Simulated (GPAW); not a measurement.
# Collinear magnetic orders of CoO with GPAW, part 2 of 2

Aim: find out whether CoO carries moments, and which collinear order costs least.

GPAW 26.7.0; LDA with U = 2.8 eV on Co d; plane waves with GPAW's PAW setups, scalar-relativistic.

So far. Step 2 (Run 1 (ferro ++)): After 17 cycles the largest moment stands at 2.56 μB. Step 3 (Order 2, typed as antiferro +-): It lies 61.8 meV a seeded atom under the first start, and its largest moment is 2.48 μB against 2.56 μB.

## Step 4: Order 3, typed as antiferro q=(0,1/2,0) +--+

Another pattern of signs weighs the neighbour shells otherwise.

This order needs a doubled cell of 8 atoms. Its mesh is chosen so that both cells sample the same points.

order3.py reads:

```python
import json
import numpy as np
from ase import Atoms
from ase.parallel import paropen, parprint
from gpaw import GPAW

atoms = Atoms(['Co', 'Co', 'Co', 'Co', 'O', 'O', 'O', 'O'],
    cell=[[3.19764574, 0.0, 0.0],
         [-3.19764574, 5.53848489, 0.0],
         [0.0, 0.0, 5.22870971]],
    scaled_positions=[[0.0, 0.0, 0.00347414],
         [0.0, 0.5, 0.00347414],
         [0.33333333, 0.33333334, 0.50336241],
         [0.33333333, 0.83333334, 0.50336241],
         [0.0, 0.0, 0.37160885],
         [0.0, 0.5, 0.37160885],
         [0.33333333, 0.33333334, 0.8715556],
         [0.33333333, 0.83333334, 0.8715556]],
    pbc=True,
    magmoms=[3.0, -3.0, -3.0, 3.0, 0.0, 0.0, 0.0, 0.0])
atoms.calc = GPAW(mode={'name': 'pw', 'ecut': 700},
    xc='LDA',
    kpts={'size': (8, 4, 4), 'gamma': True},
    occupations={'name': 'fermi-dirac', 'width': 0.05},
    convergence={'density': 0.001, 'energy': 1e-05},
    maxiter=200,
    setups={'Co': ':d,2.8'},
    symmetry={'tolerance': 1e-4},
    txt='order3.txt')
e = atoms.get_potential_energy(force_consistent=True)
res = {'free_energy': e, 'energy_sigma0': atoms.get_potential_energy(), 'fermi_energy': atoms.calc.get_fermi_level()}
res['moments'] = atoms.get_magnetic_moments().tolist()
res['total'] = atoms.get_magnetic_moment()
parprint('site moments (muB):', np.round(res['moments'], 3))
parprint(f"total moment: {res['total']:.3f} muB")
parprint(f'free energy: {e:.6f} eV')
atoms.calc.write('order3.gpw')
with paropen('results.json', 'w') as f:
    json.dump(res, f)
```

Launch:

```bash
OMP_NUM_THREADS=1 mpirun -n 2 gpaw python order3.py > order3.log
```

The program printed:

```text
site moments (muB): [ 2.473 -2.473 -2.473  2.473  0.079 -0.079 -0.079  0.079]
total moment: -0.000 muB
free energy: -61.938981 eV

--- order3.txt ---
Input parameters:
  mode=PW(ecut=700),
  convergence={'density': 0.001, 'energy': 1e-05},
  kpts=MonkhorstPack(size=(8, 4, 4), gamma=True),
  maxiter=200,
  occupations=Occupations(name='fermi-dirac', width=0.05),
  setups={'Co': ':d,2.8'},
[...]
|         36 |         9.523 |     0.000 |         9.523 |     0.000 |
|         37 |        11.807 |     0.000 |        11.807 |     0.000 |
|        ... |               |           |               |           |
|         39 |        12.635 |     0.000 |        12.635 |     0.000 |

Gap: 0.623 eV
Transition (v -> c):
  (s=1, k=0, n=29, [0.00, 0.00, 0.00]) -> (s=1, k=0, n=30, [0.00, 0.00, 0.00])
No difference between direct/indirect transitions

[key lines of the parts left out:]
Free energy:     -61.938981
Converged in 18 steps
dipole moment: (-21.113476, -28.256801, -25.147350)  # |e|*Ang
Fermi level: 6.323
```

It took 5 min on 2 MPI ranks of Arm Neoverse V1, shared host; peak memory 0.84 GiB.

Spin moment in the augmentation sphere by atom:

```tsv
atom	spin moment in the augmentation sphere (μB)
Co1	2.47
Co2	-2.47
Co3	-2.47
Co4	2.47
O5	0.08
O6	-0.08
O7	-0.08
O8	0.08
```

Read from the output:

```
magnetization : 0 μB
final state   : antiferromagnetic
```

It lies 83.4 meV a seeded atom under the first start, and its largest moment is 2.47 μB against 2.56 μB.

## Step 5: Order 4, typed as antiferro q=(0,0,1/2) +-+-

Reversing part of the moments tests the sign of the couplings between them.

The cell is doubled to 8 atoms to hold this order. Its mesh is chosen so that both cells sample the same points.

order4.py reads:

```python
import json
import numpy as np
from ase import Atoms
from ase.parallel import paropen, parprint
from gpaw import GPAW

atoms = Atoms(['Co', 'Co', 'Co', 'Co', 'O', 'O', 'O', 'O'],
    cell=[[3.19764574, 0.0, 0.0],
         [-1.59882287, 2.76924245, 0.0],
         [0.0, 0.0, 10.45741942]],
    scaled_positions=[[0.0, 0.0, 0.00173707],
         [0.0, 0.0, 0.50173707],
         [0.33333333, 0.66666667, 0.25168121],
         [0.33333333, 0.66666667, 0.7516812],
         [0.0, 0.0, 0.18580442],
         [0.0, 0.0, 0.68580442],
         [0.33333333, 0.66666667, 0.4357778],
         [0.33333333, 0.66666667, 0.9357778]],
    pbc=True,
    magmoms=[3.0, -3.0, 3.0, -3.0, 0.0, 0.0, 0.0, 0.0])
atoms.calc = GPAW(mode={'name': 'pw', 'ecut': 700},
    xc='LDA',
    kpts={'size': (8, 8, 2), 'gamma': True},
    occupations={'name': 'fermi-dirac', 'width': 0.05},
    convergence={'density': 0.001, 'energy': 1e-05},
    maxiter=200,
    setups={'Co': ':d,2.8'},
    symmetry={'tolerance': 1e-4},
    txt='order4.txt')
e = atoms.get_potential_energy(force_consistent=True)
res = {'free_energy': e, 'energy_sigma0': atoms.get_potential_energy(), 'fermi_energy': atoms.calc.get_fermi_level()}
res['moments'] = atoms.get_magnetic_moments().tolist()
res['total'] = atoms.get_magnetic_moment()
parprint('site moments (muB):', np.round(res['moments'], 3))
parprint(f"total moment: {res['total']:.3f} muB")
parprint(f'free energy: {e:.6f} eV')
atoms.calc.write('order4.gpw')
with paropen('results.json', 'w') as f:
    json.dump(res, f)
```

Launch:

```bash
OMP_NUM_THREADS=1 mpirun -n 2 gpaw python order4.py > order4.log
```

The program printed:

```text
site moments (muB): [ 2.524 -2.524  2.508 -2.508  0.166 -0.166 -0.093  0.093]
total moment: 0.000 muB
free energy: -61.726753 eV

--- order4.txt ---
Input parameters:
  mode=PW(ecut=700),
  convergence={'density': 0.001, 'energy': 1e-05},
  kpts=MonkhorstPack(size=(8, 8, 2), gamma=True),
  maxiter=200,
  occupations=Occupations(name='fermi-dirac', width=0.05),
  setups={'Co': ':d,2.8'},
[...]
|         36 |         9.679 |     0.000 |         9.679 |     0.000 |
|         37 |         9.687 |     0.000 |         9.687 |     0.000 |
|        ... |               |           |               |           |
|         39 |        11.839 |     0.000 |        11.839 |     0.000 |

Gap: 0.697 eV
Transition (v -> c):
  (s=1, k=0, n=29, [0.00, 0.00, 0.00]) -> (s=0, k=0, n=30, [0.00, 0.00, 0.00])
No difference between direct/indirect transitions

[key lines of the parts left out:]
Free energy:     -61.726753
Converged in 20 steps
dipole moment: (-21.097845, -28.250943, -25.165048)  # |e|*Ang
Fermi level: 6.291
```

Elapsed: 95 s, on 2 MPI ranks; peak memory 0.57 GiB; 3.2 min of CPU time.

This step gave:

```yaml
magnetization: 0 μB
final_state: antiferromagnetic
largest_moment: 2.524 μB
```

It lies 30.3 meV a seeded atom under the first start, and its largest moment is 2.52 μB against 2.56 μB.

## Step 6: Order 5, typed as no spin polarisation

A run without seeds gives the energy of the state without moments.

nospin.py reads:

```python
import json
import numpy as np
from ase import Atoms
from ase.parallel import paropen, parprint
from gpaw import GPAW

atoms = Atoms(['Co', 'Co', 'O', 'O'],
    cell=[[3.19764574, 0.0, 0.0],
         [-1.59882287, 2.76924245, 0.0],
         [0.0, 0.0, 5.22870971]],
    scaled_positions=[[0.0, 0.0, 0.00347414],
         [0.33333333, 0.66666667, 0.50336241],
         [0.0, 0.0, 0.37160885],
         [0.33333333, 0.66666667, 0.8715556]],
    pbc=True)
atoms.calc = GPAW(mode={'name': 'pw', 'ecut': 700},
    xc='LDA',
    kpts={'size': (8, 8, 4), 'gamma': True},
    occupations={'name': 'fermi-dirac', 'width': 0.05},
    convergence={'density': 0.001, 'energy': 1e-05},
    maxiter=200,
    setups={'Co': ':d,2.8'},
    symmetry={'tolerance': 1e-4},
    txt='nospin.txt')
e = atoms.get_potential_energy(force_consistent=True)
res = {'free_energy': e, 'energy_sigma0': atoms.get_potential_energy(), 'fermi_energy': atoms.calc.get_fermi_level()}
parprint(f'free energy: {e:.6f} eV')
atoms.calc.write('nospin.gpw')
with paropen('results.json', 'w') as f:
    json.dump(res, f)
```

Launch:

```bash
OMP_NUM_THREADS=1 mpirun -n 2 gpaw python nospin.py > nospin.log
```

The program printed:

```text
free energy: -27.443676 eV

--- nospin.txt ---
Input parameters:
  mode=PW(ecut=700),
  convergence={'density': 0.001, 'energy': 1e-05},
  kpts=MonkhorstPack(size=(8, 8, 4), gamma=True),
  maxiter=200,
  occupations=Occupations(name='fermi-dirac', width=0.05),
  setups={'Co': ':d,2.8'},
  symmetry=Symmetry(tolerance=0.0001),
  xc=XC(name='LDA')

Diagonalizing LCAO Hamiltonian
Converting LCAO to pw mode

         O

[...]
|          0 |       -13.756 |     2.000 |
|        ... |               |           |
|          5 |         0.444 |     2.000 |
|          6 |         0.662 |     2.000 |
|          7 |         0.662 |     2.000 |
|          8 |         3.980 |     2.000 |
[...]
|         18 |         7.501 |     0.000 |
|         19 |        11.711 |     0.000 |
|         20 |        13.276 |     0.000 |
|         21 |        19.886 |     0.000 |

No gap
No difference between direct/indirect transitions

[key lines of the parts left out:]
Free energy:     -27.443676
Converged in 13 steps
dipole moment: (-10.646761, -14.094524, -12.384363)  # |e|*Ang
Fermi level: 6.097
```

Elapsed: 16 s, on 2 MPI ranks; peak memory 0.38 GiB.

This step gave:

```yaml
final_state: non-magnetic (no spin polarisation)
```

It lies 1680 meV a seeded atom over the first start.

## Step 7: The states side by side

These are free energies at a smearing of 0.05 eV, so its entropy term is in the differences. They are divided by the number of seeded atoms, so that cells of unlike size compare. Wavevectors q in the names are fractions of the reciprocal vectors of the first run's cell.

Orders:

```tsv
start	final state	typed order kept	energy over the lowest (meV a seeded atom)	largest site moment (μB)	net moment (μB a primitive cell)	mesh matched	CPU time (s)
ferro ++	ferromagnetic	yes	83.37	2.563	6	yes	85.24
antiferro +-	antiferromagnetic	yes	21.54	2.475	0	yes	63.61
antiferro q=(0,1/2,0) +--+	antiferromagnetic	yes	0	2.473	0	yes	603.2
antiferro q=(0,0,1/2) +-+-	antiferromagnetic	yes	53.06	2.524	0	yes	190.4
no spin polarisation	non-magnetic	-	1763	0	0	yes	31.55
```

## Step 8: What came out

| Property | Result |
| --- | --- |
| lowest state found | antiferromagnetic (typed antiferro q=(0,1/2,0) +--+) |
| largest site moment | 2.47 μB |
| next state | antiferromagnetic, 21.5 meV a seeded atom higher |
| run without spin seeds, over the lowest | 1763 meV a seeded atom |

**Reading.** The lowest state found is antiferromagnetic, reached from the start antiferro q=(0,1/2,0) +--+, with moments up to 2.47 μB. The next state costs 22 meV a seeded atom. Under a U a spinless open shell is left with part-filled orbitals, which the U penalises, so its energy is no clean measure of what the moments gain. Only 5 starts are shown; other collinear patterns, canted and longer-period orders are not. Under a U a part-filled d shell can order its orbitals; no such lower state was searched for, and the cell's symmetry can forbid it.

[Logs and program files are shortened in this print: banners, set-up blocks, solver, clock and traceback lines can be left out without a mark of their own.]

[Logs are printed without paths, hosts, clocks, repeated set-up lines and the standing remarks that a program may print on its own settings, such as how far it seeks lower states.]

[Hosts, paths, dates, database ids (printed as entryN), source tags and the programs' standing remarks are cut or masked in the printed files.]

[Where a cell is said to come from a database of computed structures, the database is the Materials Project.]
